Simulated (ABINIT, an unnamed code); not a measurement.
# A GW chain in ABINIT: MoSe2 (P6_3/mmc), part 2 of 2

How does a plane-wave GW calculation on MoSe2 (P6_3/mmc) run from the first input to the gap?

ABINIT 10.8.3; PBE and many-body steps on it, plane waves. Known limits of the many-body steps: not at the basis limit; no spin-orbit coupling; coarse k mesh.

So far. Step 2 (Ground state): The gap is indirect, with the least direct gap 0.48 eV higher. Step 3 (Empty states on the mesh, 6×6×1 mesh, 464 bands): On this mesh the gap is 0.893 eV.

The database entry behind the starting cell has ideal inner coordinates that were not refined, so it need not match the best structure at ambient conditions.

**4. Screening, 6×6×1 mesh, 422 bands, screening to 217.7 eV**

The RPA dielectric matrix is built and inverted for each q.

This step: RPA screening on PBE, plane waves, norm-conserving pseudopotentials.

run.abi

```
acell 3*1.0 Angstrom
rprim 
  3.287999999975 0.000000000006 0.000000000000
  -1.643999999993 2.847491527619 0.000000000000
  0.000000000000 0.000000000000 12.900000000000
ntypat 2
znucl 42 34
natom 6
typat 1 1 2 2 2 2
xred 
  0.333333333333 0.666666666667 0.250000000000
  0.666666666667 0.333333333333 0.750000000000
  0.333333333333 0.666666666667 0.625000000000
  0.666666666667 0.333333333333 0.125000000000
  0.333333333333 0.666666666667 0.875000000000
  0.666666666667 0.333333333333 0.375000000000
pp_dirpath "pseudos"
pseudos "Mo.upf, Se.upf"
ecut 48
ngkpt 6 6 1
nshiftk 1
shiftk 0 0 0
kptopt 1
chksymbreak 0
istwfk *1
occopt 1
irdwfk 1
optdriver 3
nband 422
ecuteps 8
inclvkb 2
awtr 1
symchi 1
indata_prefix "in"
outdata_prefix "out"
tmpdata_prefix "tmp"
```

Started as:

```console
> OMP_NUM_THREADS=1 mpirun -n 16 abinit run.abi > log
```

Numbers of over 12 decimals in the logs are rounded to 6 here.

What it wrote:

```text
.Version 10.8.3 of ABINIT. v10.8.2 released Aug 2026.

 Symmetries : space group P6_3/m m c (#194); Bravais hP (primitive hexag.)
[... echo of the input left out ...]
== DATASET  1 ==================================================================
-   mpi_nproc: 16, omp_nthreads: 1 (-1 if OMP is not activated)

--- !DatasetInfo
iteration_state: {dtset: 1, }
dimensions: {natom: 6, nkpt: 7, mband: 422, nsppol: 1, nspinor: 1, nspden: 1, mpw: 12975, }
cutoff_energies: {ecut:  48.0, pawecutdg:  -1.0, }
electrons: {nelect:   1.24000000E+02, charge:   0.00000000E+00, occopt:   1.00000000E+00, tsmear:   1.00000000E-02, }

 SCREENING: Calculation of the susceptibility and dielectric matrices

 Based on a program developped by R.W. Godby, V. Olevano, G. Onida, and L. Reining.
 Incorporated in ABINIT by V. Olevano, G.-M. Rignanese, and M. Torrent.
.Using double precision arithmetic ; gwpc =  8

[... cell and pseudopotentials left out ...]
--------------------------------------------------------------------------------

 ==== K-mesh for the wavefunctions ====
 Number of points in the irreducible wedge :     7
[... list of points left out ...]
 Together with 24 symmetry operations and time-reversal symmetry
 yields    36 points in the full Brillouin Zone.

 ==== Q-mesh for the screening function ====
 Number of points in the irreducible wedge :     7
[... list of points left out ...]
 Together with 24 symmetry operations and time-reversal symmetry
 yields    36 points in the full Brillouin Zone.

 setmesh: FFT mesh size selected  =    24x   24x  108
          total number of points  =        62208

 vcoul_init : cutoff-mode = AUXILIARY_FUNCTION
 q-points for optical limit:   1
     1)      0.000010    0.000020    0.000030

- screening: taking advantage of time-reversal symmetry
- Maximum band index for partially occupied states nbvw = 62
- Remaining bands to be divided among processors   nbcw = 360
- Number of bands treated by each node ~22

 Number of electrons calculated from density =  124.0000; Expected =  124.0000
 average of density, n =  0.152139
 r_s =    1.1620
 omega_plasma =   37.6250 [eV]

 calculating chi0 at frequencies [eV] :
  1    0.000000E+00    0.000000E+00
  2    0.000000E+00    3.762497E+01

--------------------------------------------------------------------------------
  q-point number  1        q = ( 0.000000, 0.000000, 0.000000) [r.l.u.]
--------------------------------------------------------------------------------
[... chi0 elements left out ...]
 For q-point:  0.000010 0.000020 0.000030
  dielectric constant =  15.6979
  dielectric constant without local fields =  17.5708

  Average fulfillment of the sum rule on Im[epsilon] for q-point    1 :     56.42  [%]
[... wings left out ...]
  q-point number  2        q = ( 0.166667, 0.000000, 0.000000) [r.l.u.]
--------------------------------------------------------------------------------
[... chi0 elements left out ...]
  Average fulfillment of the sum rule on Im[epsilon] for q-point    2 :     57.49  [%]

 [... 5 further q-points ...]
```

Numbers from this step:

| Item | Value |
| --- | --- |
| ε∞ with local fields, on this mesh, along the program's q direction | 15.70 |
| the same without local fields | 17.57 |
| plasma frequency | 37.62 eV |
| plane waves in the screening matrix | 835 |

Local fields lower ε∞ by 11 %. On a Γ-centred mesh this coarse the value itself is usually too large, while a short band sum pulls it down.

**5. Self-energy, 6×6×1 mesh, 422 bands, screening to 217.7 eV**

The self-energy is evaluated for the states that the input lists, and the levels follow from it, in one-shot runs by the linearised quasiparticle equation.

This step: G0W0 on PBE, plane waves, norm-conserving pseudopotentials.

Changes to run.abi since step 4:

```diff
@@ -27,8 +27,17 @@
 irdwfk 1
-optdriver 3
+optdriver 4
 nband 422
+gwcalctyp 0
+ecutsigx 48
+symsigma 1
+nkptgw 2
+kptgw 
+  0.0000000000 0.0000000000 0.0000000000
+  0.3333333333 0.3333333333 0.0000000000
+bdgw 
+  61 64
+  61 64
 ecuteps 8
-inclvkb 2
-awtr 1
-symchi 1
+irdscr 1
+ppmodel 1
 indata_prefix "in"
```

What it wrote:

```text
.Version 10.8.3 of ABINIT. v10.8.2 released Aug 2026.

 Symmetries : space group P6_3/m m c (#194); Bravais hP (primitive hexag.)
[... echo of the input left out ...]
== DATASET  1 ==================================================================
-   mpi_nproc: 16, omp_nthreads: 1 (-1 if OMP is not activated)

--- !DatasetInfo
iteration_state: {dtset: 1, }
dimensions: {natom: 6, nkpt: 7, mband: 422, nsppol: 1, nspinor: 1, nspden: 1, mpw: 12975, }
cutoff_energies: {ecut:  48.0, pawecutdg:  -1.0, }
electrons: {nelect:   1.24000000E+02, charge:   0.00000000E+00, occopt:   1.00000000E+00, tsmear:   1.00000000E-02, }

 SIGMA: Calculation of the GW corrections

 Based on a program developped by R.W. Godby, V. Olevano, G. Onida, and L. Reining.
 Incorporated in ABINIT by V. Olevano, G.-M. Rignanese, and M. Torrent.
.Using double precision arithmetic ; gwpc =  8

[... cell and pseudopotentials left out ...]
--------------------------------------------------------------------------------

 ==== K-mesh for the wavefunctions ====
 Number of points in the irreducible wedge :     7
[... list of points left out ...]
 Together with 24 symmetry operations and time-reversal symmetry
 yields    36 points in the full Brillouin Zone.

 ==== Q-mesh for screening function ====
 Number of points in the irreducible wedge :     7
[... list of points left out ...]
 Together with 24 symmetry operations and time-reversal symmetry
 yields    36 points in the full Brillouin Zone.

 vcoul_init : cutoff-mode = AUXILIARY_FUNCTION
 q-points for optical limit:   1
     1)      0.000010    0.000020    0.000030
 setmesh: FFT mesh size selected  =    36x   36x  160
          total number of points  =       207360

 Number of electrons calculated from density =  124.0000; Expected =  124.0000
 average of density, n =  0.152139
 r_s =    1.1620
 omega_plasma =   37.6250 [eV]

 === KS Band Gaps ===
  >>>> For spin  1
   Minimum direct gap =   1.3759 [eV], located at k-point      :   0.3333  0.3333  0.0000
   Fundamental gap    =   0.8933 [eV], Top of valence bands at :   0.0000  0.0000  0.0000
                                       Bottom of conduction at :   0.3333  0.3333  0.0000
 SIGMA fundamental parameters:
 PLASMON POLE MODEL  1
 number of plane-waves for SigmaX                12965
 number of plane-waves for SigmaC and W            835
 number of plane-waves for wavefunctions         12965
 number of bands                                   422
 number of independent spin polarizations            1
 number of spinorial components                      1
 number of k-points in IBZ                           7
 number of q-points in IBZ                           7
 number of symmetry operations                      24
 number of k-points in BZ                           36
 number of q-points in BZ                           36
 number of frequencies for dSigma/dE                 9
 frequency step for dSigma/dE [eV]                0.25
 number of omega for Sigma on real axis              0
 max omega for Sigma on real axis  [eV]           0.00
 zcut for avoiding poles [eV]                     0.10

 EPSILON^-1 parameters (SCR file):
 dimension of the eps^-1 matrix on file            835
 dimension of the eps^-1 matrix used               835
 number of plane-waves for wavefunctions         12965
 number of bands                                   422
 number of q-points in IBZ                           7
 number of frequencies                               2
 number of real frequencies                          1
 number of imag frequencies                          1

 matrix elements of self-energy operator (all in [eV])

 Perturbative Calculation

--- !SelfEnergy_ee
iteration_state: {dtset: 1, }
kpoint     : [   0.000,    0.000,    0.000, ]
spin       : 1
KS_gap     :    2.414
QP_gap     :    2.802
Delta_QP_KS:    0.388
data: !SigmaeeData |
     Band     E0 <VxcDFT>   SigX SigC(E0)      Z dSigC/dE  Sig(E)    E-E0       E
       61   8.363 -14.862 -17.033   1.552   0.801  -0.248 -15.358  -0.497   7.867
       62   9.239 -16.961 -17.537   0.434   0.786  -0.273 -17.073  -0.112   9.127
       63  11.653 -16.441 -12.097  -3.997   0.795  -0.258 -16.165   0.276  11.929
       64  11.653 -16.441 -12.097  -3.997   0.795  -0.258 -16.165   0.276  11.929

--- !SelfEnergy_ee
iteration_state: {dtset: 1, }
kpoint     : [   0.333,    0.333,    0.000, ]
spin       : 1
KS_gap     :    1.376
QP_gap     :    1.797
Delta_QP_KS:    0.421
data: !SigmaeeData |
     Band     E0 <VxcDFT>   SigX SigC(E0)      Z dSigC/dE  Sig(E)    E-E0       E
       61   8.583 -16.246 -16.767   0.380   0.785  -0.273 -16.357  -0.111   8.472
       62   8.756 -16.754 -17.196   0.346   0.784  -0.275 -16.830  -0.076   8.680
       63  10.132 -17.558 -13.413  -3.703   0.781  -0.281 -17.213   0.345  10.477
       64  10.132 -17.558 -13.413  -3.703   0.781  -0.281 -17.213   0.345  10.477

== END DATASET(S) ==============================================================
================================================================================

 -outvars: echo values of variables after computation  --------
           etotal      0.0000000000E+00
            nband         422
             nkpt           7
          spgroup         194
 [... the other variables as echoed above ...]

 Calculation completed.
```

Numbers from this step:

```
G0W0 gap on the points computed              : 1.350 eV
starting gap on the mesh                     : 0.8933 eV
k of the valence top                         : 0, 0, 0
k of the conduction bottom                   : 0.3333, 0.3333, 0
Z at the valence top                         : 0.786
Z at the conduction bottom                   : 0.781
least direct G0W0 gap on the computed points : 1.797 eV
```

The gap on the mesh goes from 0.89 eV to 1.35 eV, a correction of +0.46 eV.

Limits: finite bands, cutoff and mesh; no spin-orbit coupling; coarse k mesh. v1 is the top filled band, c1 the lowest empty one. Levels before and after the correction, in eV, zero at the valence-band top of each column:

|  | conduction bottom | valence top |
| --- | --- | --- |
| Kohn-Sham | 0.89 | 0.00 |
| G0W0 | 1.35 | 0.00 |

|  | level | energy (eV) |
| --- | --- | --- |
| Kohn-Sham | Γ v2 | -0.875 |
| Kohn-Sham | Γ v1 | 0.000 |
| Kohn-Sham | Γ c1-c2 | 2.414 |
| Kohn-Sham | (0.333 0.333 0) v2 | -0.656 |
| Kohn-Sham | (0.333 0.333 0) v1 | -0.482 |
| Kohn-Sham | (0.333 0.333 0) c1-c2 | 0.893 |
| G0W0 | Γ v2 | -1.260 |
| G0W0 | Γ v1 | 0.000 |
| G0W0 | Γ c1-c2 | 2.802 |
| G0W0 | (0.333 0.333 0) v2 | -0.655 |
| G0W0 | (0.333 0.333 0) v1 | -0.447 |
| G0W0 | (0.333 0.333 0) c1-c2 | 1.350 |

**7. What came out**

- PBE gap: 0.89 eV, indirect
- G0W0 gap on the mesh: 1.35 eV
- GW settings: 6×6×1 mesh, 422 bands, screening to 217.7 eV, Godby-Needs plasmon pole
- known limits: not at the basis limit; no spin-orbit coupling; coarse k mesh

**Reading.** G0W0 moves the gap on the mesh from 0.89 eV to 1.35 eV (+0.46 eV), with Z of 0.79 and 0.78 at the edges. Local fields lower the RPA ε∞ on this mesh from 17.57 to 15.70; a Γ-centred mesh this coarse tends to raise both, most where the direct gap is narrow, while a short band sum lowers them. Only 2 of the mesh's irreducible points were corrected, so a valley elsewhere could overtake. Bands and cutoff are finite, so the gap is not at the basis limit. The miss can reach some tenths of an eV and take either sign; the mesh is an error of its own. In the G0W0 run levels were corrected at 2 k points alone, so a gap called «on the mesh» is the least over those, and an edge elsewhere would be missed. The 6×6×1 mesh is coarse for this cell, which bears on the long-range parts of exchange and screening. The many-body steps are scalar-relativistic: spin-orbit coupling is not in them.

[Paths, hosts, dates, memory and timing lines, banners, echoed tables and standing remarks are left out of the program output.]

[Logs are printed without paths, hosts, clocks, repeated set-up lines and the standing remarks that a program may print on its own settings, such as how far it seeks lower states.]

[Runs of the session that timed out or met a known fault of the program may be left out.]

[Hosts, paths, dates, database ids (printed as entryN), source tags and the programs' standing remarks are cut or masked in the printed files.]

[G0W0 gaps are taken among the corrected bands and points alone; a level outside them can change the order at an edge.]

[Where the unnamed code stands beside ABINIT at settings called matched, ABINIT's density can come from a denser mesh and the files from another edition; pairs whose starting gaps differed by over 0.03 eV were left out, so agreement reads better than it is.]
